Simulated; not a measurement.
# Bands by layer and vacuum level of the (001) face of hcp Be (8-atom slab), part 2 of 2

Aim: the bands that angle-resolved photoemission would see on the (001) face of hcp Be (8-atom slab), and the vacuum level.

DFT, PBEsol, plane-wave PAW, default files, scalar-relativistic.

So far. Step 2 (The crystal that the slab is cut from): The run ends at a pressure of -3.98 GPa.

### 4. Bands by layer (continued)

Maxima picked by a test of local sharpness, so broad peaks and shoulders can be missing; peaks within 0.45 eV of a curve's cut are left out. Valence peaks, by row, the first 40 of 51 rows:

```
photon energy (eV)  binding energy (eV)  height (% of the maximum within 13 eV)  main shell  its share (%)
              21.2                 9.05                                    40.5       Be 2s          98.21
              21.2                  8.4                                   52.94       Be 2s          97.57
              21.2                 7.55                                   60.61       Be 2s          96.22
              21.2                    7                                   67.28       Be 2s          95.19
              21.2                    6                                   77.19       Be 2s          91.41
              21.2                  5.2                                   88.73       Be 2s          86.94
              21.2                 4.25                                   99.87       Be 2s           76.2
              21.2                 3.15                                   90.07       Be 2s          60.06
              21.2                 2.35                                     100       Be 2s          53.46
              21.2                 1.45                                   94.56      Be 2p*          54.54
              21.2                  0.3                                   64.25      Be 2p*          62.58
               150                 9.05                                   48.62       Be 2s          99.77
               150                  8.4                                    63.8       Be 2s           99.7
               150                 7.55                                    72.5       Be 2s          99.52
               150                    7                                   80.41       Be 2s          99.39
               150                 6.05                                   89.55       Be 2s          98.91
               150                 5.25                                   98.89       Be 2s          98.28
               150                  4.3                                     100       Be 2s          96.52
               150                 3.15                                   75.47       Be 2s          92.79
               150                 2.35                                   76.59       Be 2s          90.81
               150                 1.55                                   64.98       Be 2s          88.39
              1487                 9.05                                   52.03       Be 2s          99.97
              1487                  8.4                                   67.22       Be 2s          99.97
              1487                 7.55                                   75.71       Be 2s          99.94
              1487                    7                                   82.75       Be 2s          99.93
              1487                 6.05                                   91.08       Be 2s          99.87
              1487                 5.25                                     100       Be 2s           99.8
              1487                  4.3                                   97.94       Be 2s          99.57
              1487                  3.2                                   69.06       Be 2s          99.08
              1487                 2.35                                   68.22       Be 2s          98.76
              1487                 1.55                                   55.95       Be 2s          98.38
              8048                 9.05                                   52.32       Be 2s            100
              8048                  8.4                                   67.49       Be 2s          99.99
              8048                 7.55                                   75.95       Be 2s          99.99
              8048                    7                                    82.9       Be 2s          99.99
              8048                 6.05                                   91.13       Be 2s          99.98
              8048                 5.25                                     100       Be 2s          99.96
              8048                  4.3                                   97.61       Be 2s          99.92
              8048                  3.2                                   68.31       Be 2s          99.82
              8048                 2.35                                   67.25       Be 2s          99.76
```

The planar mean, electrostatic potential oscillates, so the rows of the table below give means over windows of 1.77 Å about each position, cut where the curve ends. Its maxima inside the range that stand out by 2 % of the span (Å: eV): 7.8: -1.01, 9.7: -1.44, 11.5: -1.62, 13.3: -1.63, 15.0: -1.62, 16.8: -1.44, 18.7: -1.01. Its minima: 6.9: -12.0, 8.8: -12.5, 10.6: -12.8, 12.4: -13.0, 14.2: -13.0, 15.9: -12.8, 17.7: -12.5, 19.6: -12.0.

From the Fermi level. Planar mean, electrostatic potential against z; means over each step:

```
z (Å)  planar mean, electrostatic potential (eV)
 0.89                                       5.43
 2.66                                       5.42
 4.43                                       5.32
 6.20                                      -1.83
 7.97                                      -6.16
 9.74                                      -6.71
11.51                                      -6.93
13.28                                      -6.95
15.05                                      -6.92
16.82                                      -6.71
18.59                                      -6.16
20.36                                      -1.78
22.13                                       5.32
23.90                                       5.42
25.67                                       5.43
```

Table of broadened DOS, unweighted empty DOS by E, zero at the Fermi level; read off at these points:

E (eV), broadened DOS, unweighted empty DOS (states/eV/cell) and a bar:
```
    -0.93       0.00 
    -0.82       0.00 
    -0.62       0.00 
    -0.53       0.01 
    -0.33       0.08 #
    -0.23       0.17 ##
    -0.12       0.29 ###
    -0.03       0.45 #####
     0.07       0.61 ######
     0.17       0.77 ########
     0.38       1.04 ###########
     0.47       1.11 ###########
     0.57       1.11 ###########
     0.78       0.91 #########
     0.88       0.77 ########
     1.07       0.58 ######
     1.18       0.58 ######
     1.27       0.62 ######
     1.48       0.80 ########
     1.57       0.92 ##########
     1.77       1.29 #############
     1.88       1.54 ################
     2.08       2.10 ######################
     2.17       2.33 ########################
     2.27       2.50 ##########################
     2.48       2.67 ############################
     2.58       2.74 ############################
     2.77       2.88 ##############################
     2.88       2.90 ##############################
     2.98       2.88 ##############################
     3.17       2.69 ############################
     3.27       2.56 ##########################
     3.48       2.29 ########################
     3.58       2.15 ######################
     3.67       2.03 #####################
     3.88       1.93 ####################
     3.98       1.98 ####################
     4.17       2.15 ######################
     4.28       2.20 #######################
```

The spectra weight each projected shell by its atomic cross section (Dirac–Hartree–Slater) and angular factor, for unpolarised light with the analyser at 45° from the beam. Broadening, on top of any smearing of the DOS itself: a Gaussian of 0.35 eV and a Lorentzian of 0.1 eV plus 0 times the binding energy (full widths), Fermi edge at 300 K. Each atom is damped by exp[−depth/(λ cos θ)], θ = 0° from the normal, λ from the universal curve. Curves are cut 10 eV under the photon energy, above any shell that the free atom's threshold puts out of reach, or at the lower edge of the window: 11.2 eV at 21.2 eV, 12.7 eV at 150 eV, 12.7 eV at 1486.7 eV, 12.7 eV at 8047.8 eV and 12.7 eV at 9251.7 eV. A star in tables and legends marks shells that hold the states left over by the projection (35.8 % of the filled ones), a stand-in for orbitals that the files don't project on. Dipole terms alone, which is rough above 3 keV; no background, satellites or final-state effects.

Share of each shell in the spectrum's area (%), by photon energy:

```
 shell  21.2 eV  150 eV  1486.7 eV  8047.8 eV  9251.7 eV
 Be 2s     72.3    95.6       99.5       99.9       99.9
Be 2p*     27.7     4.4        0.5        0.1        0.1
```

Regions along c: top from 16.8 to 23.6 Å, middle from 10.6 to 16.0 Å.

States with weight above 0.08 nearest the zero at K of the zone, within the window kept, -7.9 to 2.5 eV (levels that the program groups as degenerate share a row):

```
E (eV)  weight, total  weight, top  weight, middle
 -2.01           1.00         0.06            0.74
 -1.34           1.00         0.23            0.31
 -0.91           2.00         0.01            1.95
 -0.77           2.00         0.10            1.08
 -0.49           1.00         0.33            0.27
 -0.44           2.00         0.88            0.02
  0.56           1.00         0.29            0.37
  0.87           2.00         1.00            0.00
  1.84           1.00         0.25            0.30
```

States with weight above 0.08 nearest the zero at Γ of the zone, within the window kept, -7.9 to 2.5 eV (levels that the program groups as degenerate share a row):

```
E (eV)  weight, total  weight, top  weight, middle
 -7.61           1.00         0.26            0.31
 -6.35           1.00         0.27            0.27
 -5.03           1.00         0.18            0.58
 -2.60           1.00         0.45            0.05
 -2.40           1.00         0.43            0.07
  2.39           1.00         0.18            0.56
```

States with weight above 0.08 nearest the zero at M of the zone, within the window kept, -7.9 to 2.5 eV (levels that the program groups as degenerate share a row):

```
E (eV)  weight, total  weight, top  weight, middle
 -4.56           1.00         0.05            0.78
 -4.08           1.00         0.17            0.41
 -3.56           1.00         0.27            0.36
 -3.11           1.00         0.20            0.57
 -2.85           1.00         0.13            0.56
 -2.82           1.00         0.19            0.38
 -1.79           1.00         0.48            0.01
 -1.79           1.00         0.48            0.00
  2.07           1.00         0.10            0.69
  2.09           1.00         0.11            0.62
```

The largest force component on a free atom is 0.001 eV/Å, so the atoms are at rest for these settings too. At the Fermi level the DOS is 1.57 states/eV a cell.

### 5. Outcome

| Item | Value |
| --- | --- |
| work function | 5.43 eV |
| states held at the top | -0.44 eV at K (44 % on each face); 0.87 eV at K (50 % on each face); -1.79 eV at M (48 % on each face); -1.79 eV at M (48 % on each face) |

What this shows: The Fermi level of the (001) face of hcp Be (8-atom slab) lies 5.43 eV below the vacuum. 5 levels of weight over 0.3 between −3.0 and 2.5 eV at the labelled points keep to the outer layers (over 36 % in the top region, under 6 % in the middle), as surface states do (in so thin a slab a quantum-well level with a node in the middle can look the same); of these the nearest to the zero is at -0.44 eV (K). At 21.2 eV the valence spectrum has its highest listed peaks within 10.8 eV at 1.4 eV (Be 2p*), 2.4 eV (Be 2s), 3.1 eV (Be 2s), 4.2 eV (Be 2s) and 5.2 eV (Be 2s). At 1486.7 eV the valence spectrum has its highest listed peaks within 12.2 eV at 4.3 eV (Be 2s), 5.2 eV (Be 2s), 6.0 eV (Be 2s), 7.0 eV (Be 2s) and 7.5 eV (Be 2s). The shell named is the one with most of the intensity, cross sections included, not always the one with most states there. Runs of this task that aren't shown: a run on the same cell and settings as one shown. Small or evenly spaced maxima in the DOS and spectra can be ripples of the k-mesh or the slab's few quantum-well levels. The slab's own atoms span 12.6 Å, so bulk bands appear as a few quantum-well levels, and states of the two faces can mix.

Measured cost of this study's runs, whether or not they are used above (PBEsol, Be, cutoff 420 eV), all on 4 threads of Arm Neoverse V2, shared host:

| run | atoms | k-mesh | runs | wall time |
| --- | --- | --- | --- | --- |
| relaxation of atoms | 8 | 18×18×1 | 1 | 3.6 s |
| SCF, states at listed k-points, fields at the nuclei and DOS | 8 | 18×18×1 | 2 | 3.2 to 3.3 s each |
| SCF | 2 | 12×12×6 | 1 | 0.31 s |

[Logs are printed without paths, hosts, clocks, repeated set-up lines and the standing remarks that a program may print on its own settings, such as how far it seeks lower states.]

[Hosts, paths, dates, database ids (printed as entryN), source tags and the programs' standing remarks are cut or masked in the printed files.]

[Maps of the electrostatic potential energy from the program leave out the sawtooth potential of an applied field or a dipole correction, so their vacuum need not be flat; work functions include it.]
